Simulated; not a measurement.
## Se (171 atoms): melt and quench

What local order forms when Se (171 atoms) is quenched by DFT dynamics?

Program: an electronic-structure code. Level of theory: Kohn-Sham DFT, PBE+D3(BJ), PAW (set soft_2, large core), plane waves. Results are calculated unless marked as measured.

**Experiments to compare with.** Optical transmittance of about 1200 nm thick a-Se films, thermally evaporated on glass at 10^-2 Pa (as-deposited and annealed up to 60 °C), was measured with a Shimadzu UV-2550 and the band gap was deduced from the absorption coefficient (“Investigations on Structural, Optical and X-Radiation Responsive Properties of a-Se Thin Films Fabricated by Thermal Evaporation Method at Low Vacuum Degree”, 2018, PMC5872947): optical gap 2.15 eV.

## 1. Starting point

The cell holds 171 atoms: 171 Se. Cell: a = 17.343 Å, b = 17.343 Å, c = 17.343 Å, α = 90.0°, β = 90.0°, γ = 90.0°. 171 atoms (171 Se) packed at random in a cube at 4.3 g/cm³ and pushed apart as soft spheres; a start for melting by ab initio MD, not an equilibrated structure.

Limits known from the start: Sampling is at Γ alone, for a cell whose shortest periodic width is 17 Å.

## 2. Single point at the start

A single point comes first, to see the forces before anything moves.

Input file input.yaml:

```yaml
crystal:
  lattice:
    - [17.3426, 0.0, 0.0]
    - [0.0, 17.3426, 0.0]
    - [0.0, 0.0, 17.3426]
  atoms:
    - { symbol: Se, position: [0.05289, 0.68769, 0.30774] }
    - { symbol: Se, position: [0.04681, 0.49557, 0.31635] }
    - { symbol: Se, position: [0.44472, 0.38006, 0.52947] }
    - { symbol: Se, position: [0.7825, 0.68904, 0.86884] }
    - { symbol: Se, position: [0.55523, 0.89872, 0.26593] }
    - { symbol: Se, position: [0.39902, 0.93901, 0.05322] }
    - { symbol: Se, position: [0.94524, 0.30711, 0.77787] }
    - { symbol: Se, position: [0.97152, 0.98889, 0.72603] }
    - { symbol: Se, position: [0.32921, 0.42434, 0.42403] }
    - { symbol: Se, position: [0.65848, 0.67557, 0.00218] }
    - { symbol: Se, position: [0.93032, 0.71506, 0.69386] }
    - { symbol: Se, position: [0.81879, 0.5547, 0.20406] }
    - { symbol: Se, position: [0.84666, 0.27953, 0.27565] }
    - { symbol: Se, position: [0.72054, 0.14301, 0.19063] }
    - { symbol: Se, position: [0.33572, 0.51264, 0.01168] }
    - { symbol: Se, position: [0.53463, 0.56926, 0.30342] }
    - { symbol: Se, position: [0.75, 0.04107, 0.80073] }
    - { symbol: Se, position: [0.58293, 0.1873, 0.15386] }
    - { symbol: Se, position: [0.57687, 0.35763, 0.35478] }
    - { symbol: Se, position: [0.98795, 0.46721, 0.96482] }
    - { symbol: Se, position: [0.33312, 0.1742, 0.04371] }
    - { symbol: Se, position: [0.88909, 0.12834, 0.10495] }
    - { symbol: Se, position: [0.20028, 0.79608, 0.62698] }
    - { symbol: Se, position: [0.2589, 0.18204, 0.21539] }
    - { symbol: Se, position: [0.24875, 0.62613, 0.47721] }
    - { symbol: Se, position: [0.75495, 0.40935, 0.63738] }
    - { symbol: Se, position: [0.72667, 0.60607, 0.64008] }
    - { symbol: Se, position: [0.6477, 0.82975, 0.79672] }
    - { symbol: Se, position: [0.10554, 0.89475, 0.56807] }
    - { symbol: Se, position: [0.59821, 0.37311, 0.70821] }
    - { symbol: Se, position: [0.38964, 0.82277, 0.22445] }
    - { symbol: Se, position: [0.77303, 0.15157, 0.56098] }
    [... 133 atom lines left out ...]
    - { symbol: Se, position: [0.01861, 0.1354, 0.78006] }
    - { symbol: Se, position: [0.25315, 0.10911, 0.62618] }
    - { symbol: Se, position: [0.21078, 0.84944, 0.46946] }
    - { symbol: Se, position: [0.03372, 0.72059, 0.0318] }
    - { symbol: Se, position: [0.28734, 0.47352, 0.83591] }
    - { symbol: Se, position: [0.53594, 0.48898, 0.60422] }
kpoints:
  mp_grid: { grid: [1, 1, 1] }
hamiltonian:
  xc: pbe
  pseudopotentials: { kind: paw, core: large }
  dispersion: d3bj
scf:
  occupations: { method: fermi_dirac, width: 0.138 }
output:
  forces: true
```

Started as:

```sh
> dft run input.yaml --threads 32 --pin off --max-ram 92160MiB --backend cuda --events-out ev --progress --plain --runs-dir out --max-vram 78GiB
```

Numbers of over 12 decimals in the logs are rounded to 6 here.

What it wrote:

```text
band count auto-derived: 701 (N_el = 1026.0; filled up to band 513; 684 by the electrons, moments and atoms)
Engine: dft, aarch64-unknown-linux-gnu
Pseudopotentials: kind: paw
Pseudopotential: Se, paw, valence charge 6, recommended cutoff 420 eV (normal), Se.paw#standard-large-core
[... 5 lines on functional and potentials left out ...]
device memory: the entry about to start is reckoned to put 11.4 GiB on a device that reports 123.2 GiB free (of which the cap on the GPU budget leaves the run 78.0 GiB)
GPU FFT provider: cuFFT
GPU libraries: cuBLAS 13.8.1, cuFFT 12.4.0, cuSOLVER 12.3.2
GPU matrix products: emulated (plane waves: as basis.precision tells), large ones in fixed point in workspaces of 1.00 GiB
Crystal: 171 atoms, lattice volume = 5216.061 Å³
Basis set: ecut = 420 eV, 101673 PW (Γ), exchange–correlation on 240×240×240 points (8 copies of the dense FFT grid, shifted against one another)
Bands: 701, of which v1, the nominal top of the filled ones, is band 513 counted from 1 (512 counted from 0)
Symmetry: 1 space group operations
Space group: P1 (ITA 1), of the structure as read, at distance tolerance 1.7e-4 Å
k-points: 1
[... 3 lines on functional and potentials left out ...]
Initial density: superposition of atomic densities (chi_scale 0.1, normalization cell)
Initial wavefunctions: pseudopotential atomic-orbital guess
GPU buffer pool allocated for 1728000 grid points (all kernels)
GPU transforms: local potential and band sums: pruned to the plane-wave sphere, on 120×120×120
Functional: x = pbe(κ = 0.804, μ = 0.219515), c = pbe(β = 0.066725)
SCF iter   1: F=—  HF=-440833.360425 eV  |F-HF|=—  |Δ(HF+E_count)|=         —  Δρ=2.35e-2  dr2=9.72e1  ethr=3.10e-3  ⟨swp⟩=10.0  Hψ=3874  notcnv=0  defer=9
preconditioner: auto → LDOS  [metal: Δε(μ)=0.006 eV  Ē_g=7.632 eV  σ=0.138 eV  W_gap=0.01  n_scr=750 (ndim 8)  ℏωp=16.5 eV  f_vac=0.019  D(μ)=139.34/eV (n_scr^D=924)  β→1.0]
SCF iter   2: F=—  HF=-440824.941851 eV  |F-HF|=—  |Δ(HF+E_count)|=    8.42e0  Δρ=1.12e-2  dr2=2.14e1  ethr=3.10e-3  ⟨swp⟩=5.0  Hψ=1501  notcnv=0  defer=13
SCF iter   3: F=—  HF=-440823.336876 eV  |F-HF|=—  |Δ(HF+E_count)|=    1.60e0  Δρ=2.12e-3  dr2=6.76e-1  ethr=2.08e-3  ⟨swp⟩=2.0  Hψ=761  notcnv=0  defer=13
SCF iter   4: F=—  HF=-440823.259219 eV  |F-HF|=—  |Δ(HF+E_count)|=   7.77e-2  Δρ=5.12e-4  dr2=2.99e-2  ethr=6.59e-5  ⟨swp⟩=4.0  Hψ=1327  notcnv=0  defer=12
SCF iter   5: F=—  HF=-440823.259694 eV  |F-HF|=—  |Δ(HF+E_count)|=   4.75e-4  Δρ=1.81e-4  dr2=3.88e-3  ethr=2.91e-6  ⟨swp⟩=2.0  Hψ=1200  notcnv=0  defer=12
SCF iter   6: F=—  HF=-440823.264278 eV  |F-HF|=—  |Δ(HF+E_count)|=   4.58e-3  Δρ=7.12e-5  dr2=5.51e-4  ethr=3.78e-7  ⟨swp⟩=2.0  Hψ=1050  notcnv=0  defer=12
SCF iter   7: F=—  HF=-440823.258730 eV  |F-HF|=—  |Δ(HF+E_count)|=   5.55e-3  Δρ=2.19e-5  dr2=3.65e-5  ethr=5.37e-8  ⟨swp⟩=3.0  Hψ=1321  notcnv=0  defer=12
SCF iter   8: F=—  HF=-440823.258727 eV  |F-HF|=—  |Δ(HF+E_count)|=   3.32e-6  Δρ=6.30e-6  dr2=4.69e-6  ethr=3.55e-9  ⟨swp⟩=3.0  Hψ=1531  notcnv=0  defer=12
SCF iter   9: F=-440823.258727 eV  HF=-440823.258727 eV  |F-HF|=2.53e-7  |Δ(HF+E_count)|=   2.90e-7  Δρ=2.27e-6  dr2=4.17e-7  ethr=9.75e-11  ⟨swp⟩=5.0  Hψ=2368  notcnv=0
SCF 1 converged in 9 iterations: F = -440823.258727 eV  dr2 = 4.17e-7
  greatest PAW one-centre occupation: 0.907 electrons in one spin orbital (limit 2), on the Se atom at site 159 (counted from 0), in its partial waves of l = 0
SCF converged after 9 iterations
Free energy (F): -440823.258727 eV
Harris-Foulkes:  -440823.258727 eV  (|F-HF|=2.53e-7)
Internal energy: -440813.274676 eV  (E = F + TS)
E sigma→0 (E₀):  -440818.266701 eV
Entropy (-TS):   -9.984050 eV (-58.386 meV/atom)
Fermi energy:    3.619137 eV
--- Per-component energies (eV) ---
  E_band       = -2342.577819
  E_kinetic    = 16484.363895
  E_local      = -27830.406087  (includes V_loc(G=0)·N_el)
  E_nonlocal   = 9341.727619
  E_hartree    = 7339.194064
  E_xc         = -32014.370107
  E_vxc        = -13290.746945  (∫ρ·V_xc dr)
  E_paw        = -377181.487789  (= ΣΔE_a)
  E_vpaw       = -1725.904928  (= ΣTr[D̂ρ^β])
  E_aug_tail   = -0.000018  (compensation charges beyond the density's cutoff)
  E_ewald      = -36904.120376
  E_disp       = -48.175878  (pairwise vdW)
  E_smearing   = -9.984050  (= −TS)
  E_closure    = 0.000000  (closes the sum)
  Σ components = -440823.258727   (vs F -440823.258727, Δ=0.00e0)
--- Forces (eV/Å), atoms counted from 1 ---
[... 171 lines of forces left out ...]
  max |Σ_I F_I| component: 7.89e-5 eV/Å
```

The job ended after 3.8 s (1 × NVIDIA GB200 with 32 threads of Arm Neoverse V2, shared host; peak memory 1.6 GiB).

Reading the cycles: dr2 is the Hartree energy of the density residual (eV), the measure of convergence; HF is the Harris–Foulkes estimate of the energy, which meets the free energy F at convergence.

That memory is the host's; the program planned up to 11.4 GiB on the GPU. Forces of this run were stored rounded, and per-atom blocks of the log weren't kept.

The program notes that potentials were chosen by core size.

Read from the output:

| Property | Result |
| --- | --- |
| free energy | -440823.2587 eV |
| free energy per atom | -2577.9138 eV/atom |
| SCF cycles | 9 |
| r.m.s. force component | 0.5844 eV/Å |
| longest force | 2.029 eV/Å |
| Fermi energy | 3.619 eV |

The r.m.s. force component of 0.58 eV/Å sets the starting point.

Length of the force by element:

```
element  coordination  atoms  mean length of the force (eV/Å)  spread  least  most
     Se           all    171                            0.929   0.401  0.197  2.03
```

## 3. Melting at 1600 K

The random start is held at a high temperature, to make it forget its packing.

Changes to input.yaml since step 2:

```diff
@@ -17 +17,8 @@
   forces: true
+md:
+  timestep: 3
+  n_steps: 130
+  ensemble: nvt_langevin
+  temperature: 1600
+  initial_velocities: maxwell_boltzmann
+  seed: 5359
```

What it wrote:

```text
Warning: md: disabling space-group detection — thermal motion breaks the input geometry's symmetry, so no spatial operation reduces the k-mesh or symmetrises the density; time reversal is kept, so that k and −k are solved as one point where they differ and the mesh holds both, and exact exchange and, on two spinor components, a DFT+U term hold to it where the run has them: [...]
[...]
Crystal: 171 atoms, lattice volume = 5216.061 Å³
Basis set: ecut = 420 eV, 101673 PW (Γ), exchange–correlation on 240×240×240 points (8 copies of the dense FFT grid, shifted against one another)
Bands: 701, of which v1, the nominal top of the filled ones, is band 513 counted from 1 (512 counted from 0)
Symmetry: 1 space group operations
k-points: 1
[...]
SCF iter   1: F=—  HF=-440833.360399 eV  |F-HF|=—  |Δ(HF+E_count)|=         —  Δρ=2.35e-2  dr2=9.72e1  ethr=3.10e-3  ⟨swp⟩=10.0  Hψ=3874  notcnv=0  defer=9
[...]
SCF iter   2: F=—  HF=-440824.941884 eV  |F-HF|=—  |Δ(HF+E_count)|=    8.42e0  Δρ=1.12e-2  dr2=2.14e1  ethr=3.10e-3  ⟨swp⟩=5.0  Hψ=1501  notcnv=0  defer=13
[...]
SCF iter  10: F=-440823.258727 eV  HF=-440823.258727 eV  |F-HF|=3.38e-8  |Δ(HF+E_count)|=   5.59e-8  Δρ=6.11e-7  dr2=5.02e-8  ethr=9.75e-12  ⟨swp⟩=5.0  Hψ=2646  notcnv=0
SCF 1 converged in 10 iterations: F = -440823.258727 eV  dr2 = 5.02e-8
[...]
md step     0: t =     0.00 fs  T =  1590.6 K  F+E_penalty+E_count = -440823.25872674 eV  E_kin = 35.158720 eV  (10 SCF iters)
[... from here on, the SCF cycles and remarks between the steps are left out ...]
md step     1: t =     3.00 fs  T =  1557.4 K  F+E_penalty+E_count = -440823.36937145 eV  E_kin = 34.423979 eV  (8 SCF iters)
md step     2: t =     6.00 fs  T =  1584.7 K  F+E_penalty+E_count = -440823.66618175 eV  E_kin = 35.026644 eV  (8 SCF iters)
md step    10: t =    30.00 fs  T =  1882.3 K  F+E_penalty+E_count = -440831.18567961 eV  E_kin = 41.605752 eV  (8 SCF iters)
md step    18: t =    54.00 fs  T =  2091.4 K  F+E_penalty+E_count = -440840.86392899 eV  E_kin = 46.227740 eV  (6 SCF iters)
md step    26: t =    78.00 fs  T =  2141.7 K  F+E_penalty+E_count = -440846.76329097 eV  E_kin = 47.338562 eV  (7 SCF iters)
md step    34: t =   102.00 fs  T =  2299.5 K  F+E_penalty+E_count = -440851.83733199 eV  E_kin = 50.826147 eV  (6 SCF iters)
md step    42: t =   126.00 fs  T =  2124.2 K  F+E_penalty+E_count = -440855.04188503 eV  E_kin = 46.952695 eV  (7 SCF iters)
md step    50: t =   150.00 fs  T =  1884.1 K  F+E_penalty+E_count = -440853.75236641 eV  E_kin = 41.645867 eV  (8 SCF iters)
md step    58: t =   174.00 fs  T =  1784.0 K  F+E_penalty+E_count = -440855.35903138 eV  E_kin = 39.432344 eV  (7 SCF iters)
md step    66: t =   198.00 fs  T =  1812.4 K  F+E_penalty+E_count = -440855.19055221 eV  E_kin = 40.060808 eV  (6 SCF iters)
md step    74: t =   222.00 fs  T =  1872.1 K  F+E_penalty+E_count = -440855.86451550 eV  E_kin = 41.379167 eV  (6 SCF iters)
md step    82: t =   246.00 fs  T =  1808.0 K  F+E_penalty+E_count = -440857.02152846 eV  E_kin = 39.964120 eV  (6 SCF iters)
md step    88: t =   264.00 fs  T =  1664.6 K  F+E_penalty+E_count = -440856.73641446 eV  E_kin = 36.793314 eV  (6 SCF iters)
md step    90: t =   270.00 fs  T =  1657.6 K  F+E_penalty+E_count = -440856.34276287 eV  E_kin = 36.639788 eV  (8 SCF iters)
md step    92: t =   276.00 fs  T =  1583.0 K  F+E_penalty+E_count = -440856.24020145 eV  E_kin = 34.989168 eV  (6 SCF iters)
md step    94: t =   282.00 fs  T =  1655.6 K  F+E_penalty+E_count = -440856.72862157 eV  E_kin = 36.594371 eV  (7 SCF iters)
md step    96: t =   288.00 fs  T =  1680.7 K  F+E_penalty+E_count = -440857.53994288 eV  E_kin = 37.148300 eV  (7 SCF iters)
md step    98: t =   294.00 fs  T =  1736.4 K  F+E_penalty+E_count = -440858.35165103 eV  E_kin = 38.381113 eV  (7 SCF iters)
md step   100: t =   300.00 fs  T =  1740.9 K  F+E_penalty+E_count = -440858.52972339 eV  E_kin = 38.480226 eV  (9 SCF iters)
md step   102: t =   306.00 fs  T =  1685.3 K  F+E_penalty+E_count = -440858.04332613 eV  E_kin = 37.251411 eV  (7 SCF iters)
md step   104: t =   312.00 fs  T =  1588.1 K  F+E_penalty+E_count = -440856.96581423 eV  E_kin = 35.101736 eV  (7 SCF iters)
md step   106: t =   318.00 fs  T =  1512.4 K  F+E_penalty+E_count = -440856.04639287 eV  E_kin = 33.428761 eV  (7 SCF iters)
md step   108: t =   324.00 fs  T =  1608.2 K  F+E_penalty+E_count = -440855.88128457 eV  E_kin = 35.545973 eV  (7 SCF iters)
[...]
md step   118: t =   354.00 fs  T =  1546.2 K  F+E_penalty+E_count = -440856.43023106 eV  E_kin = 34.175928 eV  (7 SCF iters)
md step   120: t =   360.00 fs  T =  1572.4 K  F+E_penalty+E_count = -440856.16309923 eV  E_kin = 34.756032 eV  (8 SCF iters)
md step   122: t =   366.00 fs  T =  1563.5 K  F+E_penalty+E_count = -440855.96234845 eV  E_kin = 34.558850 eV  (7 SCF iters)
md step   124: t =   372.00 fs  T =  1609.5 K  F+E_penalty+E_count = -440856.16108264 eV  E_kin = 35.576216 eV  (6 SCF iters)
md step   126: t =   378.00 fs  T =  1710.6 K  F+E_penalty+E_count = -440856.55091907 eV  E_kin = 37.811216 eV  (6 SCF iters)
md step   128: t =   384.00 fs  T =  1709.4 K  F+E_penalty+E_count = -440856.52649979 eV  E_kin = 37.783301 eV  (7 SCF iters)
md step   129: t =   387.00 fs  T =  1664.4 K  F+E_penalty+E_count = -440856.41321131 eV  E_kin = 36.789870 eV  (7 SCF iters)
md step   130: t =   390.00 fs  T =  1600.2 K  F+E_penalty+E_count = -440856.29617009 eV  E_kin = 35.368897 eV  (8 SCF iters)
SCF converged after 8 iterations
Free energy (F): -440856.296170 eV
[...]
Internal energy: -440848.975404 eV  (E = F + TS)
E sigma→0 (E₀):  -440852.635787 eV
Entropy (-TS):   -7.320766 eV (-42.811 meV/atom)
Fermi energy:    3.851370 eV
[...]
--- Forces (eV/Å), atoms counted from 1 ---
[... 171 lines of forces left out ...]
  max |Σ_I F_I| component: 1.51e-5 eV/Å
--- MD trajectory: 130 steps, t = 0.0 → 390.0 fs ---
  final state: T = 1600.2 K   F+E_penalty+E_count = -440856.29617009 eV   E_kin = 35.368897 eV
```

Run time: 3.6 min. Hardware: 1 × NVIDIA GB200 with 32 threads; peak memory 1.7 GiB; 8.6 min of CPU time.

That memory is the host's.

The program notes that it switched symmetry off.

The trajectory, sampled:

| time (fs) | T (K) | potential (meV/atom) |
| --- | --- | --- |
| 0.0 | 1591 | 0.0 |
| 24.0 | 1799 | -31.4 |
| 54.0 | 2091 | -103.0 |
| 78.0 | 2142 | -137.5 |
| 108.0 | 2294 | -175.1 |
| 129.0 | 2126 | -185.7 |
| 150.0 | 1884 | -178.3 |
| 180.0 | 1781 | -188.2 |
| 204.0 | 1920 | -190.4 |
| 234.0 | 1831 | -195.2 |
| 258.0 | 1713 | -197.2 |
| 282.0 | 1656 | -195.7 |
| 312.0 | 1588 | -197.1 |
| 336.0 | 1590 | -194.2 |
| 366.0 | 1564 | -191.2 |
| 390.0 | 1600 | -193.2 |

Mean square displacement from the first frame to the last: Se 2.0 Å².

Table of mean square displacement, Se by time lag:

| time lag (fs) | mean square displacement, Se (Å²) |
| --- | --- |
| 3.0 | 5.1e-4 |
| 9.0 | 0.00456 |
| 18.0 | 0.0177 |
| 27.0 | 0.0382 |
| 33.0 | 0.0555 |
| 42.0 | 0.0858 |
| 51.0 | 0.120 |
| 57.0 | 0.145 |
| 66.0 | 0.185 |
| 75.0 | 0.227 |
| 81.0 | 0.256 |
| 90.0 | 0.300 |
| 99.0 | 0.346 |
| 105.0 | 0.377 |
| 114.0 | 0.424 |
| 123.0 | 0.472 |
| 129.0 | 0.505 |
| 138.0 | 0.554 |
| 147.0 | 0.604 |
| 153.0 | 0.638 |
| 162.0 | 0.689 |
| 171.0 | 0.741 |
| 177.0 | 0.775 |
| 186.0 | 0.828 |
| 195.0 | 0.880 |

Over the second half of 390 fs the temperature averages 1705 K, falling from about 1871 to 1610 K (means over the first and last quarter of that half). The atoms reach a mean square displacement of 2.0 Å² at the end; the farthest move is 3.11 Å. By the end of the lags followed (0.20 ps), the atoms have a mean square displacement of 0.88 Å², too little over such short lags to show that the memory of the start is lost. The run spans 0.39 ps, too short for its means to be equilibrium values.

[end of part 1 of 6]

[Logs are printed without paths, hosts, clocks, repeated set-up lines and the standing remarks that a program may print on its own settings, such as how far it seeks lower states.]

[Hosts, paths, dates, database ids (printed as entryN), source tags and the programs' standing remarks are cut or masked in the printed files.]
